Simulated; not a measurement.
# Mn3InC: which magnetic order is lowest, part 2 of 2

Aim: find out whether Mn3InC carries moments, and which collinear order costs least.

Plane-wave spin-polarised DFT; first run at PBEsol; each input names its own settings.

So far, largest site moment (μB): step 2 (start 1: ferro +++) 1.72; step 3 (run 2 (antiferro q=(0,0,1/2) +−+−+−)) 1.80; step 4 (start 3: antiferro q=(1/2,1/2,1/2) +−+−+−) 1.63; step 5 (start 4: antiferro q=(0,0,1/2) +−+−−+) 1.93.

## Step 6: Start 5: ferri ++−

Level of this step: PBEsol; plane-wave spin-polarised DFT, collinear, default PAW files, self-consistent single point.

Contents of input.yaml:

```yaml
crystal:
  lattice:
    - [3.948665, 0.0, 0.0]
    - [0.0, 3.948665, 0.0]
    - [0.0, 0.0, 3.948665]
  atoms:
    - { symbol: Mn, position: [0.5, 0.0, 0.0], spin: 3.5 }
    - { symbol: Mn, position: [0.0, 0.0, 0.5], spin: 3.5 }
    - { symbol: Mn, position: [0.0, 0.5, 0.0], spin: -3.5 }
    - { symbol: In, position: [0.5, 0.5, 0.5] }
    - { symbol: C, position: [0.0, 0.0, 0.0] }
magnetization:
  spin_polarized: true
kpoints:
  mp_grid: { grid: [8, 8, 8] }
hamiltonian:
  xc: pbesol
scf:
  occupations: { method: fermi_dirac, width: 0.15 }
  lower_state_search: "off"
checkpoint:
  write: ground.run
  compress: false
  write_wavefunctions: false
  write_every: 100000
```

Launch:

```bash
> dft run input.yaml --threads 8 --pin off --max-ram 15360MiB --backend cpu --events-out ev --progress --plain --runs-dir out
```

Numbers of over 12 decimals in the logs are rounded to 6 here.

Log:

```text
[...]
Crystal: 5 atoms, lattice volume = 61.567 Å³
Basis set: ecut = 420 eV, 1213 PW (Γ)
Bands: 45, of which v1, the nominal top of the filled ones, is band 31 counted from 1 (30 counted from 0)
Symmetry: 16 space group operations
[...]
k-points: 75 of 512
[...]
Starting moments: Σ|m| = 10.5 μB on 3 of 5 sites
[...]
Per-site moments (μB) at R_I (Å): [(1.375288, 0.81441215625), (1.375288, 0.81441215625), (-2.012420, 0.81441215625), (-0.021574, 1.151753), (-0.027856, 0.81441215625)]
Free energy (F): -17378.431053 eV
[...]
Internal energy: -17378.054086 eV  (E = F + TS)
E sigma→0 (E₀):  -17378.242570 eV
Entropy (-TS):   -0.376966 eV (-75.393 meV/atom)
Fermi energy:    16.259869 eV
[...]
[key lines of the parts left out:]
SCF converged after 18 iterations
Magnetization: 0.7690 μB (31.3845 up, 30.6155 down)
```

Elapsed: 4.6 s, on 8 threads of Arm Neoverse V2, shared host; peak memory 0.64 GiB.

The run ends ferrimagnetic, with moments up to 2.01 μB, 26.5 meV an atom above the first run in free energy.

## Step 7: Start 6: antiferro q=(0,1/2,1/2) +−+−+−

The cell is doubled to 10 atoms to hold this order.

input.yaml, the sections that differ from step 6:

```yaml
crystal:
  lattice:
    - [3.948665, 0.0, 0.0]
    - [0.0, 7.89733, 0.0]
    - [0.0, 3.948665, 3.948665]
  atoms:
    - { symbol: Mn, position: [0.5, 0.0, 0.0], spin: 3.5 }
    - { symbol: Mn, position: [0.5, 0.5, 0.0], spin: -3.5 }
    - { symbol: Mn, position: [0.0, 0.75, 0.5], spin: 3.5 }
    - { symbol: Mn, position: [0.0, 0.25, 0.5], spin: -3.5 }
    - { symbol: Mn, position: [0.0, 0.25, 0.0], spin: 3.5 }
    - { symbol: Mn, position: [0.0, 0.75, 0.0], spin: -3.5 }
    - { symbol: In, position: [0.5, 0.0, 0.5] }
    - { symbol: In, position: [0.5, 0.5, 0.5] }
    - { symbol: C, position: [0.0, 0.0, 0.0] }
    - { symbol: C, position: [0.0, 0.5, 0.0] }
kpoints:
  mp_grid: { grid: [8, 4, 8] }
# magnetization, hamiltonian, scf, checkpoint: as in step 6
```

Log:

```text
[...]
Crystal: 10 atoms, lattice volume = 123.135 Å³
Basis set: ecut = 420 eV, 2441 PW (Γ)
Bands: 88, of which v1, the nominal top of the filled ones, is band 62 counted from 1 (61 counted from 0)
Symmetry: 4 space group operations
[...]
k-points: 65 of 256 (time reversal used)
[...]
Starting moments: Σ|m| = 21 μB on 6 of 10 sites
[...]
Free energy (F): -34757.029970 eV
[...]
Internal energy: -34756.302971 eV  (E = F + TS)
E sigma→0 (E₀):  -34756.666470 eV
Entropy (-TS):   -0.726999 eV (-72.700 meV/atom)
Fermi energy:    16.281232 eV
[...]
[key lines of the parts left out:]
SCF converged after 16 iterations
Magnetization: 0.0000 μB (62.0000 up, 62.0000 down)
```

Elapsed: 13 s, on 8 threads; peak memory 1.2 GiB; 96 s of CPU time.

The run ends antiferromagnetic, with moments up to 2.08 μB, 9.66 meV an atom above the first run in free energy.

## Step 8: Energies of the orders

Lowest of the starts tried; no proof of the ground state. Ranking, by row:

```
                     typed order        final state  order kept  energy over the lowest (meV an atom)  energy (meV a magnetic atom)  largest moment (μB)  net moment (μB a cell)  atoms
                       ferro +++      ferromagnetic         yes                                     0                             0                1.718                   5.619      5
  antiferro q=(0,1/2,1/2) +-+-+-  antiferromagnetic         yes                                 9.664                         16.11                2.075                       0     10
antiferro q=(1/2,1/2,1/2) +-+-+-  antiferromagnetic         yes                                 9.857                         16.43                1.631                       0     10
    antiferro q=(0,0,1/2) +-+-+-  antiferromagnetic         yes                                 10.68                         17.79                1.801                       0     10
    antiferro q=(0,0,1/2) +-+--+  antiferromagnetic         yes                                 18.47                         30.79                1.933                       0     10
                       ferri ++-      ferrimagnetic         yes                                 26.45                         44.08                2.012                   0.769      5
```

## Step 9: Do the couplings give these energies?

Couplings from a run on the lowest state (constrained moments), the nearest shells, then any above a tenth of the largest J:

```
 pair  distance (Å)  mean J (meV)  range within the shell (meV)
Mn–Mn          2.79         -4.91                             0
Mn–Mn          3.95         -2.93                            12
Mn–Mn          4.84          1.04                             0
Mn–Mn          5.58          1.33                          0.55
Mn–Mn          6.24        -0.142                             0
Mn–Mn          6.84        -0.540                             0
Mn–Mn          7.39        0.0686                             0
Mn–Mn          7.90        0.0881                         0.061
```

With E = −Σ J e·e over ordered pairs, summed pair by pair out to 8.38 Å, the orders cost (meV a magnetic atom):

```
                     typed order  self-consistent  from the couplings
                       ferro +++              0.0                 0.0
  antiferro q=(0,1/2,1/2) +-+-+-             16.1               -20.6
antiferro q=(1/2,1/2,1/2) +-+-+-             16.4               -62.2
    antiferro q=(0,0,1/2) +-+-+-             17.8                 1.2
    antiferro q=(0,0,1/2) +-+--+             30.8               -36.2
                       ferri ++-             44.1               -24.5
```

## Step 10: Summary of results

```yaml
lowest_state_found: ferromagnetic (typed ferro +++)
largest_site_moment_in_that_state: 1.72 μB
net_moment_a_cell_in_that_state: 5.62 μB
next_state: antiferromagnetic, 16.1 meV a magnetic atom higher
```

In words: Of the runs that finished, the ferromagnetic state from the start «ferro +++» lies lowest, with moments up to 1.72 μB, 16 meV a magnetic atom below the next, an antiferromagnetic state. A coupling run on the lowest state with moments reads a negative rotation (-182 meV a cell at q = (0.00, 0.00, -0.50) of its cell, a point of a coarse mesh), so another order, collinear or not, may lie lower; for orders in the ranking the self-consistent energies outweigh this reading. The couplings rank the orders otherwise than the self-consistent runs; why was not tested.

**Limits.** Only free energies at a smearing of 0.15 eV are compared; with states at the Fermi level the differences shift at zero width. Only 6 distinct collinear end states were compared; further patterns, canted and longer-period orders are not in the ranking. The cell is a computed entry of a database, at its computed volume; whether it is the phase that this substance takes at low temperature was not checked, so the results belong to this structure alone. The program's own search for lower states was off in the run that this rests on.

[Logs and program files are shortened in this print: banners, set-up blocks, solver, clock and traceback lines can be left out without a mark of their own.]

[Logs are printed without paths, hosts, clocks, repeated set-up lines and the standing remarks that a program may print on its own settings, such as how far it seeks lower states.]

[Hosts, paths, dates, database ids (printed as entryN), source tags and the programs' standing remarks are cut or masked in the printed files.]

[Where a cell is said to come from a database of computed structures, the database is the Materials Project.]
